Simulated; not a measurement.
# Quasiparticle gap of CdTe (F-43m)

Aim: the quasiparticle gap of CdTe (F-43m), starting from PBE.

Calculated with an electronic-structure code; PBE, then G0W0 on it, plane waves, PAW.

**What was measured.**

- Gap 1.48 ± 0.02 eV: direct optical gap from Tauc analysis, 1.5 h deposition; UV-vis diffuse reflectance; film (electrodeposited 1.5 h on FTO, Te-rich) (“Electrodeposition of CdTe Thin Films for Solar Energy Water Splitting”, 2020, pmc:7177234).

- Gap 1.592 eV: near-band-edge L1 bound-exciton energy extrapolated to 0 K (Varshni), slightly below the true gap; temperature-dependent photoluminescence; 0 K; bulk crystal (vertical Bridgman single crystal) (“Photoluminescence characteristics of Cd1-xMnxTe single crystals grown by the vertical Bridgman method”, 2012, pmc:3275455).

- Gap 1.32 ± 0.02 eV: direct optical gap from Tauc analysis, 2.5 h deposition; UV-vis diffuse reflectance; film (electrodeposited 2.5 h on FTO, nearly stoichiometric) (“Electrodeposition of CdTe Thin Films for Solar Energy Water Splitting”, 2020, pmc:7177234).

Report form: the programs' logs are mostly left out.

### 1. The starting structure

The structure is cubic, space group F-43m (No. 216). Conventional cell: a = 6.480 Å, b = 6.480 Å, c = 6.480 Å, α = 90.00°, β = 90.00°, γ = 90.00°. Cd has 4 Te at 2.81 Å nearest. Nearest to Te lie 4 Cd at 2.81 Å. Farther neighbours and most contacts between anions are not listed.

Structure file:

```cif
data_structure
_symmetry_space_group_name_H-M 'F-43m'
_symmetry_Int_Tables_number 216
_cell_length_a 6.4800
_cell_length_b 6.4800
_cell_length_c 6.4800
_cell_angle_alpha 90.000
_cell_angle_beta 90.000
_cell_angle_gamma 90.000
_cell_volume 272.10
loop_
_atom_site_label
_atom_site_type_symbol
_atom_site_symmetry_multiplicity
_atom_site_Wyckoff_symbol
_atom_site_fract_x
_atom_site_fract_y
_atom_site_fract_z
_atom_site_occupancy
Cd1 Cd 4 a 0.00000 0.00000 0.00000 1
Te1 Te 4 d 0.25000 0.25000 0.75000 1
```

The cell and positions come from the Crystallography Open Database and are kept as given unless a step says otherwise. Spin-orbit coupling is left out unless a step names it.

### 2. Bands along the symmetry lines

The cheap functional maps the bands first; the places of the edges decide which points the dearer methods must see.

This step: DFT, PBE, plane waves, PAW; PAW set soft_1.

input.yaml

```yaml
crystal:
  lattice:
    - [0.0, 3.24, 3.24]
    - [3.24, 0.0, 3.24]
    - [3.24, 3.24, 0.0]
  atoms:
    - { symbol: Cd, position: [0.0, 0.0, 0.0] }
    - { symbol: Te, position: [0.25, 0.25, 0.25] }
kpoints:
  mp_grid: { grid: [6, 6, 6] }
  band_path:
    path:
      - [[0.0, 0.0, 0.0], [-0.5, -0.5, 0.0], [-0.375, -0.375, 0.25]]
      - [[-0.375, 0.0, 0.375], [0.0, 0.0, 0.0], [0.0, 0.0, 0.5], [-0.5, -0.25, 0.25], [-0.5, -0.5, 0.0]]
    npoints: 10
hamiltonian:
  xc: pbe
  pseudopotentials: { kind: paw, paw: { folder: soft_1 } }
scf:
  occupations: { method: fermi_dirac, width: 0.02 }
  n_extra_bands: 4
output:
  eigenvalues: true
  write_density: true
  write_potential: true
  elf: true
  volumetric_format: npy
```

Started as:

```sh
dft run input.yaml --threads 3 --pin off --max-ram 92160MiB --backend cuda --events-out ev --progress --plain --runs-dir out --devices 1 --max-vram 13GiB
```

The job ended after 10 s (1 × NVIDIA H100 80GB HBM3 (shared by 6 runs) with 3 threads of AMD EPYC 7R13 (Zen 3), shared host; peak memory 0.94 GiB; 3.7 s of CPU time).

This step gave:

```yaml
filled_bands: 18
gap: 0.7707 eV
valence_top_at: Γ
conduction_bottom_at: Γ
least_direct_gap: 0.7707 eV
```

The gap is direct, at Γ.

Electronic bands along the path, in eV, zero at the top of the highest nominally filled band:

```tsv
point	band 15	band 16	band 17	band 18	band 19	band 20	band 21	band 22
Γ	-8.02	0.00	0.00	0.00	0.77	4.62	4.62	4.62
halfway	-7.99	-2.66	-1.08	-1.08	2.95	3.34	6.49	6.49
X	-7.53	-4.30	-1.86	-1.86	2.61	2.68	8.83	9.15
halfway	-7.51	-4.27	-2.15	-1.78	2.72	3.25	8.09	8.49
U	-7.48	-4.20	-2.55	-1.54	2.90	4.52	7.35	7.48
jump to K	-7.48	-4.20	-2.55	-1.54	2.90	4.52	7.35	7.48
halfway	-7.96	-3.01	-1.49	-0.45	2.83	4.89	5.33	5.45
Γ	-8.02	0.00	0.00	0.00	0.77	4.62	4.62	4.62
halfway	-8.02	-2.72	-0.43	-0.43	1.99	5.17	5.17	5.37
L	-7.67	-4.42	-0.77	-0.77	1.82	5.21	5.21	7.07
halfway	-7.57	-4.23	-2.06	-1.26	3.24	4.61	5.99	7.21
W	-7.45	-4.18	-2.32	-2.19	4.26	4.69	5.57	6.32
halfway	-7.49	-4.25	-2.10	-2.04	3.32	3.32	7.46	7.56
X	-7.53	-4.30	-1.86	-1.86	2.61	2.68	8.83	9.15
```

ELF in the ac plane of a cell with a along [110], b along [-110] and c along [001] of the cube at fractional y = 0.000, with atoms of Cd and Te within 0.2 Å of it. It is the smooth field of the valence electrons, not physical close to the nuclei.

Ten even steps from '0' (0.01) to '9' (0.89), each cell a mean:
```
85324677632478532467763247
43236656752244323665675224
22366423564222236642356422
12574100366311257410036631
12664100257411266410025741
02565211466410256521146641
01466544565200146654456520
00256666663100025666666310
00024566531000002456653100
00001232200000000123220000
00000000000000000000000000
00000000000000000000000000
00000000000000000000000000
11100000000111110000000011
21110000001122111000000112
33211000012233321100001223
64321111112356432111111235
96322344322489632234432248
```
Columns run along a (9.2 Å), rows up along c (6.5 Å), edges of the conventional cell, whose origin can differ from the input's. Atoms in or near the plane, at fractional coordinates: Cd at (0.50, 0.00), Cd at (0.00, 0.00), Te at (0.75, 0.75), Te at (0.25, 0.75).

Valence density in the ac plane of a cell with a along [110], b along [-110] and c along [001] of the cube at fractional y = 0.000, with atoms of Cd and Te within 0.2 Å of it. It is the smooth field of the valence electrons, not physical close to the nuclei.

Values in e/Å³, 10 rows by 16 columns, each cell a mean:
```
11  2  0  0  0  0  1  8 11  2  0  0  0  0  1  8
 1  0  1  3  4  1  0  0  1  0  1  3  4  1  0  0
 0  0  1  9 13  2  0  0  0  0  1  9 13  2  0  0
 0  0  0  2  2  1  0  0  0  0  0  2  2  1  0  0
 0  0  0  0  0  0  0  0  0  0  0  0  0  0  0  0
 0  0  0  0  0  0  0  0  0  0  0  0  0  0  0  0
 0  0  0  0  0  0  0  0  0  0  0  0  0  0  0  0
 0  0  0  0  0  0  0  0  0  0  0  0  0  0  0  0
 1  0  0  0  0  0  0  1  1  0  0  0  0  0  0  1
15  2  0  0  0  0  1 11 15  2  0  0  0  0  1 11
```
Columns run along a (9.2 Å), rows up along c (6.5 Å), edges of the conventional cell, whose origin can differ from the input's. Atoms in or near the plane, at fractional coordinates: Cd at (0.50, 0.00), Cd at (0.00, 0.00), Te at (0.75, 0.75), Te at (0.25, 0.75).

### 3. The quasiparticle correction

G0W0 replaces the xc potential by the self-energy, built once from these orbitals. Only a window of levels is corrected, while the sums run over the empty bands that the input names. This step takes hard PAW files.

This step: G0W0 on PBE, plane waves, PAW.

input.yaml

```yaml
crystal:
  lattice:
    - [0.0, 3.24, 3.24]
    - [3.24, 0.0, 3.24]
    - [3.24, 3.24, 0.0]
  atoms:
    - { symbol: Cd, position: [0.0, 0.0, 0.0] }
    - { symbol: Te, position: [0.25, 0.25, 0.25] }
kpoints:
  mp_grid: { grid: [6, 6, 6] }
hamiltonian:
  xc: pbe
  pseudopotentials: { kind: paw, source: dft }
scf:
  occupations: { method: fixed }
gw:
  n_empty_bands: 1831
  ecut_chi: 520
  qp_bands: [v2, c2]
  qp_kpoints: band_edges
  screening: { model: contour_deformation }
```

Run time: 8.5 min. Hardware: 1 × NVIDIA H100 80GB HBM3 (shared by 6 runs) with 3 threads; peak memory 14 GiB.

Numbers from this step:

| Item | Value |
| --- | --- |
| bands summed | 1849 |
| RPA ε∞ on this mesh (eigenvalues) | 12.89, 12.89, 12.89 |
| plane waves in the screening matrix | 1837 |
| q-points in the mesh | 216 |
| G0W0 gap on the mesh | 1.539 eV |
| k of the valence top | 0, 0, 0 |
| k of the conduction bottom | 0, 0, 0 |
| starting gap on the mesh | 0.7708 eV |
| Z at the valence top | 0.7461 |
| Z at the conduction bottom | 0.7713 |
| least direct G0W0 gap on the computed points | 1.539 eV |

The gap on the mesh goes from 0.77 eV to 1.54 eV, a correction of +0.77 eV. Between the two edge states, bare exchange in place of the xc potential would open the gap by 5.52 eV, and correlation takes back 4.76 eV.

Limits: finite bands, cutoff and mesh; no spin-orbit coupling. v1 is the top filled band, c1 the lowest empty one. Levels before and after the correction, in eV, zero at the valence-band top of each column:

```tsv
	conduction bottom	valence top
Kohn-Sham	0.77	0.00
G0W0	1.54	0.00
```

```tsv
	level	occupation	energy (eV)
Kohn-Sham	Γ v2-v1	2	0.000
Kohn-Sham	Γ c1	0	0.771
Kohn-Sham	Γ c2	0	4.618
G0W0	Γ v2-v1	2	0.000
G0W0	Γ c1	0	1.539
G0W0	Γ c2	0	5.477
```

How the two edges are built up, in eV (the quasiparticle level is the starting level plus Σx plus Σc less Vxc):

```tsv
run	edge	start	Σx	Σc	Vxc	Z	QP
G0W0	valence top	7.77	-17.74	0.98	-15.89	0.75	6.89
G0W0	conduction bottom	8.54	-9.64	-3.78	-13.31	0.77	8.43
```

### 4. What spin-orbit coupling does to the gap

Spin-orbit coupling can split or shift the edges; a non-collinear run measures by how much.

This step: DFT, PBE with spin-orbit coupling, plane waves, PAW; PAW set soft_1.

input.yaml

```yaml
crystal:
  lattice:
    - [0.0, 3.24, 3.24]
    - [3.24, 0.0, 3.24]
    - [3.24, 3.24, 0.0]
  atoms:
    - { symbol: Cd, position: [0.0, 0.0, 0.0] }
    - { symbol: Te, position: [0.25, 0.25, 0.25] }
kpoints:
  mp_grid: { grid: [6, 6, 6] }
  band_path:
    path:
      - [0.0, 0.0, 0.0]
      - [-0.5, -0.5, 0.0]
      - [-0.375, -0.375, 0.25]
      - [-0.375, 0.0, 0.375]
      - [0.0, 0.0, 0.5]
      - [-0.5, -0.25, 0.25]
    npoints: 1
hamiltonian:
  xc: pbe
  pseudopotentials: { kind: paw_fr, paw: { folder: soft_1 } }
scf:
  occupations: { method: fermi_dirac, width: 0.02 }
  n_extra_bands: 8
magnetization:
  noncollinear: true
  spin_orbit: true
output:
  eigenvalues: true
```

It took 5.7 s on 1 × NVIDIA H100 80GB HBM3 (shared by 6 runs) with 3 threads; peak memory 0.96 GiB.

This step gave:

- gap: 0.5019 eV
- valence top at: Γ
- conduction bottom at: Γ
- least direct gap: 0.5019 eV

The gap stands −0.27 eV against PBE.

With spin-orbit coupling the PBE gap goes from 0.771 eV to 0.502 eV, a change of −0.269 eV, read at the same corners and edge points and on the mesh. Added to the G0W0 gap, 1.539 eV, it gives 1.270 eV.

### 5. Summary of results

```json
{
 "PBE gap": "0.77 eV, direct",
 "G0W0 gap on the mesh": "1.54 eV, from k = Γ to k = Γ",
 "with the spin-orbit change": "1.27 eV",
 "GW settings": "6×6×6 mesh, 1831 empty bands, screening to 520 eV, hard PAW files",
 "known limits": "not at the basis limit"
}
```

What this shows: The correction moves the gap on the mesh from 0.77 eV to 1.54 eV (+0.77 eV): the valence edge shifts by −0.88 eV and the conduction edge by −0.11 eV on the run's own scale. Z is 0.75 and 0.77 at the edges, as usual for well-defined quasiparticles. The GW step took 8.5 min, about 49 times the 10 s of the PBE step. The run is at finite bands, cutoff and mesh; with a second rung (1162 bands and 380 eV gave 1.52 eV, 1849 bands and 520 eV 1.54 eV), a line in one over the bands estimates the limit at 1.56 eV on this mesh. Against experiment, by G0W0@PBE with the spin-orbit change: the direct gap of 1.27 eV lies −0.21 eV from the measured 1.48 ± 0.02 eV (direct, 2020); the direct gap of 1.27 eV lies −0.32 eV from the measured 1.592 eV (exciton, 0 K, 2012); the direct gap of 1.27 eV lies −0.05 eV from the measured 1.32 ± 0.02 eV (direct, 2020). An exciton line or allowed optical edge lies below the quasiparticle gap by the binding energy; a forbidden edge can push the onset above it. The step to the limit would move the fundamental gap by +0.03 eV. The calculation has static nuclei and no excitons; a measured gap holds zero-point and thermal motion, which mostly lowers it.

[Paths, hosts, dates, memory and timing lines, banners, echoed tables and standing remarks are left out of the program output.]

[Logs are printed without paths, hosts, clocks, repeated set-up lines and the standing remarks that a program may print on its own settings, such as how far it seeks lower states.]

[Runs of the session that timed out or met a known fault of the program may be left out.]

[Cells called generated may have been cut or substituted from an entry of the Crystallography Open Database or the Materials Project.]

[Hosts, paths, dates, database ids (printed as entryN), source tags and the programs' standing remarks are cut or masked in the printed files.]
